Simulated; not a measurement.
# LiF (Fm-3m):Ge_Li, thermodynamic levels from a 54-atom cell

Aim: at which Fermi levels does Ge_Li in LiF (Fm-3m) change its charge? The model is a cell of 54 host atoms with 1 Li taken out and 1 Ge put in.

Method: place-levels on PBEsol runs: charge-transition levels and formation energies with image-charge correction and potential alignment at the atomic sites; PAW set soft_1.

**1. Starting point**

The cell holds 54 atoms: 26 Li, 27 F and 1 Ge. Its edges and angles: a = 8.499 Å, b = 8.499 Å, c = 8.499 Å, α = 60.0°, β = 60.0°, γ = 60.0°. It derives from LiF (space group Fm-3m). Nearest the centre at fractional (0.667, 0.667, 0.333): Ge51 at 0.00 Å, F28 at 2.00 Å, F34 at 2.00 Å, F32 at 2.00 Å, F44 at 2.00 Å, F46 at 2.00 Å, F50 at 2.00 Å, Li13 at 2.83 Å.

The host's dielectric constants go in as inputs: 2.09 for the electrons alone, 9.46 with the ions, from a response run on this crystal (DFPT, PBEsol) at that run's own cell.

The cell's shortest repeat is 8.5 Å.

**2. What was run first**

Levels follow from differences of total energies between charge states, each relaxed by itself.

Each atom starts 0.05 Å or so off its site in a random direction: a symmetric start keeps its symmetry, and would miss off-centre moves and Jahn–Teller distortions. Forces are taken at one point at (¼, ¼, ¼). The cell holds 1 electron more than the neutral one, with a uniform background that keeps it neutral on the whole.

The sampling was tested on the host first: at the k-points planned (1x1x1 shifted 0.25 0.25 0.25) its energy lies 0.006 eV an atom from the dense-mesh value, under the bound of 0.02 eV set for this test; that bounds the host's error, not the defect's.

One of the inputs; charge, spin and start change from state to state.

qm1.relax/input.yaml

```yaml
crystal:
  lattice:
    - [0.0, 6.00988155, 6.00988155]
    - [6.00988155, 0.0, 6.00988155]
    - [6.00988155, 6.00988155, 0.0]
  atoms:
    - { symbol: Li, position: [0.0, 0.0, 0.0] }
    - { symbol: F, position: [0.16666667, 0.16666667, 0.16666667] }
[... 6 atom lines left out ...]
    - { symbol: Li, position: [0.0, 0.33333333, 0.33333333] }
[... 3 atom lines left out ...]
    - { symbol: Li, position: [0.0, 0.66666667, 0.0] }
[... 1 atom line left out ...]
    - { symbol: Li, position: [0.0, 0.66666667, 0.33333333] }
[... 5 atom lines left out ...]
    - { symbol: Li, position: [0.33333333, 0.0, 0.33333333] }
[... 6 atom lines left out ...]
    - { symbol: F, position: [0.5, 0.5, 0.5] }
[... 3 atom lines left out ...]
    - { symbol: F, position: [0.5, 0.83333333, 0.16666667] }
    - { symbol: Li, position: [0.33333333, 0.66666667, 0.33333333] }
    - { symbol: F, position: [0.5, 0.83333333, 0.5] }
    - { symbol: Li, position: [0.33333333, 0.66666667, 0.66666667] }
[... 1 atom line left out ...]
    - { symbol: Li, position: [0.66666667, 0.0, 0.0] }
[... 1 atom line left out ...]
    - { symbol: Li, position: [0.66666667, 0.0, 0.33333333] }
    - { symbol: F, position: [0.83333333, 0.16666667, 0.5] }
[... 3 atom lines left out ...]
    - { symbol: F, position: [0.83333333, 0.5, 0.16666667] }
    - { symbol: Li, position: [0.66666667, 0.33333333, 0.33333333] }
    - { symbol: F, position: [0.83333333, 0.5, 0.5] }
    - { symbol: Li, position: [0.66666667, 0.33333333, 0.66666667] }
[... 1 atom line left out ...]
    - { symbol: Li, position: [0.66666667, 0.66666667, 0.0] }
    - { symbol: F, position: [0.83333333, 0.83333333, 0.16666667] }
    - { symbol: Ge, position: [0.66666667, 0.66666667, 0.33333333] }
[... 1 atom line left out ...]
    - { symbol: Li, position: [0.66666667, 0.66666667, 0.66666667] }
    - { symbol: F, position: [0.83333333, 0.83333333, 0.83333333] }
  host:
    repeats: [3, 3, 3]
    atoms:
      - { symbol: Li, position: [0.0, 0.0, 0.0] }
      - { symbol: F, position: [0.5, 0.5, 0.5] }
total_charge: -1
basis:
  ecutwfc: 420
  xc_grid: 2
hamiltonian:
  xc: pbesol
  pseudopotentials: { kind: paw, paw: { folder: soft_1 }, xc_functional: pbe }
kpoints:
  mp_grid: { grid: [1, 1, 1], shift: [0.25, 0.25, 0.25] }
scf:
  occupations: { method: fixed }
  max_iter: 60
output:
  forces: true
  charged_corrections:
    epsilon: 2.09
    static_epsilon: 9.46
    defect_position: [0.666667, 0.666667, 0.333333]
relax:
  f_tol: 0.02
  max_steps: 80
  random_displacement: { amplitude: 0.05, seed: 9432 }
checkpoint:
  write: "../qm1.relax.run"
  compress: false
  write_wavefunctions: true
  write_every: 100000
```

Command:

```
$ dft run input.yaml --threads 4 --pin off --max-ram 7536MiB --backend cpu --events-out ev --progress --plain --runs-dir out
```

Defect states can disperse in a cell of this size, so the energy is taken again at a 2×2×2 shifted mesh, on the relaxed structure.

The run of this state that the levels use, under PBEsol:

qm1.point/input.yaml

```yaml
crystal:
  checkpoint: "../qm1.relax.run"
  host: checkpoint
total_charge: -1
basis:
  ecutwfc: 420
  xc_grid: 2
hamiltonian:
  xc: pbesol
  pseudopotentials: { kind: paw, paw: { folder: soft_1 }, xc_functional: pbe }
kpoints:
  mp_grid: { grid: [2, 2, 2], shift: [0.5, 0.5, 0.5] }
scf:
  occupations: { method: fermi_dirac, width: 0.01 }
  max_iter: 60
output:
  forces: true
  eigenvalues: true
  charged_corrections:
    epsilon: 2.09
    static_epsilon: 9.46
    defect_position: [0.666667, 0.666667, 0.333333]
  eigenstates: { localisation: true }
  populations: true
  band_densities: [{ bands: [v1, v1] }, { bands: [c1, c1] }]
  write_density: true
  write_potential: true
  volumetric_format: npy
checkpoint:
  read: "../qm1.relax.run"
  write: "../qm1.point.run"
  compress: false
  write_wavefunctions: false
  write_every: 100000
```

Relaxations under PBEsol at one point at (¼, ¼, ¼); times on 4 threads of Arm Neoverse V2, shared host:

```
charge  moment (μB)  occupations    outcome  steps  largest displacement against the far atoms (Å)  time
    −1            0        fixed  converged     21                                            0.60  58 s
     0            1        fixed  converged     13                                            0.45  82 s
    +1            0        fixed  converged      4                                            0.14  13 s
    +2            1        fixed  converged      5                                            0.15  27 s
```

Single points under PBEsol at a 2×2×2 shifted mesh; times on 4 threads of Arm Neoverse V2, shared host:

```
charge  moment (μB)  occupations    outcome  time
    −1            0  fermi-dirac  converged  21 s
     0            1  fermi-dirac  converged  46 s
    +1            0  fermi-dirac  converged  22 s
    +2            1  fermi-dirac  converged  44 s
```

Distances (Å) from Ge51 to the nearest atoms after relaxation with PBEsol:

```
charge  moment (μB)      1.      2.      3.       4.       5.       6.
    −1            0  F 2.12  F 2.12  F 2.12  Li 2.55  Li 2.55  Li 2.55
     0            1  F 2.17  F 2.17  F 2.17   F 2.17   F 2.44   F 2.45
    +1            0  F 2.14  F 2.14  F 2.14   F 2.14   F 2.14   F 2.14
    +2            1  F 1.98  F 1.98  F 1.98   F 1.98   F 1.98   F 1.98
```

**3. Placing the levels, PBEsol**

A charged cell interacts with its images and the background, and its potential has another zero than the host's. place-levels removes the first by a point-charge model, screened by the static dielectric constant since the ions have relaxed around the charge, and the second by comparing potentials at atoms far from the defect.

The host is a run of the defect-free crystal in the same cutoffs, grids and k-points, so that basis and sampling errors cancel in part in the differences. The host is run in a cell of 2 atoms on a matching mesh. Its band edges are searched through the zone by a band path, so the gap is smaller than, or equal to, that on the mesh. Chemical potentials are energies per atom of Li (bcc) and Ge (diamond), run with the same functional and cutoff.

levels.point.yaml

```yaml
host:
  run: host.point.run
states: [qm1.point.run, q0_M1.point.run, qp1.point.run, qp2_M1.point.run]
geometry_from:
  qm1.point.run: qm1.relax.run
  q0_M1.point.run: q0_M1.relax.run
  qp1.point.run: qp1.relax.run
  qp2_M1.point.run: qp2_M1.relax.run
chemical_potentials:
  Li:
    energy: -202.997011
    dataset: <sha256 of the dataset>
  Ge:
    energy: -4253.503085
    dataset: "<sha256 of the dataset>"
epsilon: 2.09
static_epsilon: 9.46
vertical:
  - { from: qm1.point.run, to: qm1.point_neutral.run }
  - { from: qp1.point.run, to: qp1.point_neutral.run }
  - { from: qp2_M1.point.run, to: qp2_M1.point_neutral.run }
```

Command:

```
$ dft place-levels levels.point.yaml -- --threads 4 --pin off --max-ram 7536MiB
```

Numbers of over 12 decimals in the logs are rounded to 6 here.

Log:

```text
[... repeated set-up lines and file paths are left out, and long positions are rounded to six places ...]
(+2/+1) 2.287 eV above the valence edge, 6.771 eV under the conduction edge
(+1/0) 6.737 eV above the valence edge, 2.321 eV under the conduction edge
(0/-1) 7.208 eV above the valence edge, 1.850 eV under the conduction edge
formation energy of charge +2: -1.211 eV with the Fermi level at the valence edge
formation energy of charge +1: +1.075 eV with the Fermi level at the valence edge
formation energy of charge 0: +7.812 eV with the Fermi level at the valence edge
formation energy of charge -1: +15.020 eV with the Fermi level at the valence edge
vertical -1 to 0: no energy, since no alignment is typed
  the change from vertical[0].from (qm1.point.run) to vertical[0].to (qm1.point_neutral.run): by its potential at epsilon 2.09 it stands at 0.625 0.625 0.293, with an rms radius of about 1.5 Å (0.8 0.8 0.8 Å across the planes of the cell's vectors); [...]
vertical +1 to 0: no energy, since no alignment is typed
  the change from vertical[1].from (qp1.point.run) to vertical[1].to (qp1.point_neutral.run): by its potential at epsilon 2.09 it stands at 0.667 0.666 0.334, with an rms radius of about 2.1 Å (1.2 1.2 1.2 Å across the planes of the cell's vectors); [...]
vertical +2 to 0: no energy, since no alignment is typed
  the change from vertical[2].from (qp2_M1.point.run) to vertical[2].to (qp2_M1.point_neutral.run): by its potential at epsilon 2.09 it stands at 0.666 0.667 0.333, with an rms radius of about 2.8 Å (1.6 1.6 1.6 Å across the planes of the cell's vectors); [...]
  edges by pbesol, gap 9.057 eV; the host is sampled to repeats of 17.00 Å
  the defect's cells are sampled to repeats of 17.00 Å, like sampling
  charge +2: -31230.8647 eV with its correction of +2.115 eV, at epsilon 9.46, aligned at sites: +0.4769 eV, mean over 21 atomic sites at or beyond 4.25 Å from the defect at [0.6667, 0.6667, 0.3333], with +0.000000 for the charge's moments and without [...]
  charge +1: -31227.5815 eV with its correction of +0.763 eV, at epsilon 9.46, aligned at sites: +0.4728 eV, mean over 21 atomic sites at or beyond 4.25 Å from the defect at [0.6667, 0.6667, 0.3333], with +0.000000 for the charge's moments and without [...]
  charge 0: +0.000 eV for its dipole among its images, +0.000 omitted
  charge -1: -31211.6438 eV with its correction of -0.119 eV, at epsilon 9.46, aligned at sites: +0.4092 eV, mean over 21 atomic sites at or beyond 4.25 Å from the defect at [0.6667, 0.6667, 0.3333], with +0.000000 for the charge's moments and without [...]
  of states[3] (qp2_M1.point.run): it parts from the run at its places by a charge that spreads by about 1.6 Å along one vector (1.2 Å or more is wide), by its potential at epsilon 2.09, taken for that of held ions (one typed too small widens it), where the [...]
  of states[2] (qp1.point.run): its alignment with the host at atomic sites is doubtful: the cell is too small to show whether the defect's potential has decayed: take a larger one
  of states[1] (q0_M1.point.run): its alignment with the host at atomic sites is doubtful: the cell is too small to show whether the defect's potential has decayed: take a larger one
  of states[0] (qm1.point.run): its alignment with the host at atomic sites is doubtful: the cell is too small to show whether the defect's potential has decayed: take a larger one
  of vertical[2].from (qp2_M1.point.run): it parts from the run at its places by a charge that spreads by about 1.6 Å along one vector (1.2 Å or more is wide), by its potential at epsilon 2.09, taken for that of held ions (one typed too small widens it), [...]
  of vertical[2].to (qp2_M1.point_neutral.run): it set out from the moments of a save, which an earlier run chose (saved_moments_taken); [...]
```

Run time: 0.36 s. Hardware: 4 threads of Arm Neoverse V2, shared host.

Levels between the charges placed, in eV above the valence top:

```
        gap (eV)  (+2/+1)  (+1/0)  (0/−1)
PBEsol      9.06     2.29    6.74    7.21
```

Corrections by state:

```
charge  moment (μB)  image terms and alignment (eV)  band filling (eV)  ε used  over the lowest of its charge, as the program ranks them, band filling apart (eV)
    +2          1.0                           2.115                  -    9.46                                                                              0.000
    +1          0.0                           0.763                  -    9.46                                                                              0.000
     0          1.0                           0.000                  -       -                                                                              0.000
    −1          0.0                          -0.119                  -    9.46                                                                              0.000
```

The charged structures listed were also run neutral, and place-levels reads from each pair, by the potential or the spins, how wide the charge is by which they differ; that can be the carrier of either run.

```
charge  rms radius (Å)  spread where it is widest against the cell (Å)  wide from (Å)  reading
    +2             2.8                                            1.59           1.20     wide
    +1             2.1                                            1.19           1.20   narrow
    −1             1.5                                            0.84           1.20   narrow
```

The neutral runs of these pairs need not share the spin of the lowest neutral state, and very wide values only mean spread over the cell.

From the program's caveats on the states, each cut to its opening words:

- charge +2 (1 μB): it parts from the run at its places by a charge that spreads by about 1.6 Å along one vector (1.2 Å or more is wide), by its potential at epsilon 2.09, taken [...]
- charge +2 (1 μB), +1, 0 (1 μB), −1: its alignment with the host at atomic sites is doubtful: the cell is too small to show whether the defect's potential has decayed: take a larger one

The host's formation energy from the elements is -2.957 eV per atom; it sets how far the chemical potentials can move.

Limit set by the element alone; other compounds of these elements are not counted. Chemical potentials from the elements' reference states: F 0.00 eV, Li -5.91 eV, Ge 0.00 eV. Formation energy by charge state (F-rich; gap 9.06 eV):

```
charge  at valence top (eV)  at conduction bottom (eV)  correction included (eV)
    +2                -7.12                      10.99                      2.11
    +1                -4.84                       4.22                      0.76
     0                 1.90                       1.90                      0.00
    −1                 9.11                       0.05                     -0.12
```

```csv
Fermi level (eV),lowest formation energy (eV)
0.00,-7.12
0.82,-5.48
1.65,-3.83
2.47,-2.37
3.29,-1.55
4.11,-0.72
4.94,0.11
5.77,0.93
6.59,1.75
7.41,1.69
8.23,0.87
9.06,0.05
```

Limit set by the element alone; other compounds of these elements are not counted. Chemical potentials from the elements' reference states: Li 0.00 eV, F -5.91 eV, Ge 0.00 eV. Formation energy by charge state (Li-rich; gap 9.06 eV):

```
charge  at valence top (eV)  at conduction bottom (eV)  correction included (eV)
    +2                -1.21                      16.90                      2.11
    +1                 1.08                      10.13                      0.76
     0                 7.81                       7.81                      0.00
    −1                15.02                       5.96                     -0.12
```

| Fermi level (eV) | lowest formation energy (eV) |
| --- | --- |
| 0.00 | -1.21 |
| 0.82 | 0.43 |
| 1.65 | 2.08 |
| 2.47 | 3.54 |
| 3.29 | 4.37 |
| 4.11 | 5.19 |
| 4.94 | 6.02 |
| 5.77 | 6.84 |
| 6.59 | 7.66 |
| 7.41 | 7.61 |
| 8.23 | 6.78 |
| 9.06 | 5.96 |

**4. The same at the relaxations' own k-points**

The relaxations' own energies give the levels at their sampling, for comparison.

levels.relax_mesh.yaml

```yaml
host:
  run: host.relax.run
states: [qm1.relax.run, q0_M1.relax.run, qp1.relax.run, qp2_M1.relax.run]
chemical_potentials:
  Li:
    energy: -202.997011
    dataset: <sha256 of the dataset>
  Ge:
    energy: -4253.503085
    dataset: "<sha256 of the dataset>"
```

Command:

```
$ dft place-levels levels.relax_mesh.yaml -- --threads 4 --pin off --max-ram 7536MiB
```

Log:

```text
(+2/+1) 2.249 eV above the valence edge, 6.800 eV under the conduction edge
(+1/0) 6.679 eV above the valence edge, 2.370 eV under the conduction edge
(0/-1) 7.136 eV above the valence edge, 1.912 eV under the conduction edge
formation energy of charge +2: -1.179 eV with the Fermi level at the valence edge
formation energy of charge +1: +1.070 eV with the Fermi level at the valence edge
formation energy of charge 0: +7.749 eV with the Fermi level at the valence edge
formation energy of charge -1: +14.885 eV with the Fermi level at the valence edge
  edges by pbesol, gap 9.049 eV; the host is sampled to repeats of 8.50 Å
[... the lines on each state left out ...]
```

Elapsed: 0.11 s, on 4 threads.

Levels between neighbouring charges, in eV above the valence top:

```
                        gap (eV)  (+2/+1)  (+1/0)  (0/−1)
one point at (¼, ¼, ¼)      9.05     2.25    6.68    7.14
  a 2×2×2 shifted mesh      9.06     2.29    6.74    7.21
```

Going from one point at (¼, ¼, ¼) to a 2×2×2 shifted mesh moves the levels that carry no band-filling term by up to 0.07 eV and formation energies against the elements by up to 0.13 eV.

**5. Summary of results**

- gap of the host: 9.06 eV (PBEsol)
- level (plus 2/plus 1): 2.29 eV above the valence top
- level (plus 1/0): 6.74 eV above the valence top
- level (0/minus 1): 7.21 eV above the valence top
- lowest of the charges placed, just above the valence top (0.02 eV): +2
- lowest of the charges placed, just below the conduction bottom (0.02 eV): −1
- lowest formation energy at mid-gap of the charges run, F-rich: -0.31 eV
- lowest formation energy at mid-gap of the charges run, Li-rich: 5.60 eV

What this shows: Of the charges placed (−1, 0, +1 and +2), the lowest changes at 2.29 eV (+2/+1), 6.74 eV (+1/0) and 7.21 eV (0/−1) above the valence top, in a gap of 9.06 eV. Charges above +2 and below −1 were not placed, so these runs say nothing of levels that involve them. States placed: +2 at 1 μB; +1 at 0 μB; 0 at 1 μB; −1 at 0 μB. Other spin states or structures, where not listed, weren't placed. Corrections reach 2.1 eV, so the cell is small for these charges and their levels are rough. Ge is taken at its element; compounds, which aren't counted here, bound the chemical potentials and would shift these formation energies. Going from one point at (¼, ¼, ¼) to a 2×2×2 shifted mesh moves the levels that carry no band-filling term by up to 0.07 eV and formation energies against the elements by up to 0.13 eV. The program doubts the alignment of potentials for at least one state, a sign that the cell is small. Limits: the images are only 8.5 Å apart; PBEsol makes the gap too small and tends to spread out bound carriers; where a gas molecule sets a chemical potential or the host's formation energy, its binding is uncorrected.

[Logs are printed without paths, hosts, clocks, repeated set-up lines and the standing remarks that a program may print on its own settings, such as how far it seeks lower states.]

[Hosts, paths, dates, database ids (printed as entryN), source tags and the programs' standing remarks are cut or masked in the printed files.]

[Where a table of states has a column of steps, it counts the stored structures, which are thinned; the runs took as many ionic steps or more.]

[A defect's name tells the site on which it was built; relaxed atoms can leave that site.]

[For some hosts the program warned that the k-mesh of the response run may be too coarse for force constants and the static dielectric constant; such warnings are not shown here.]
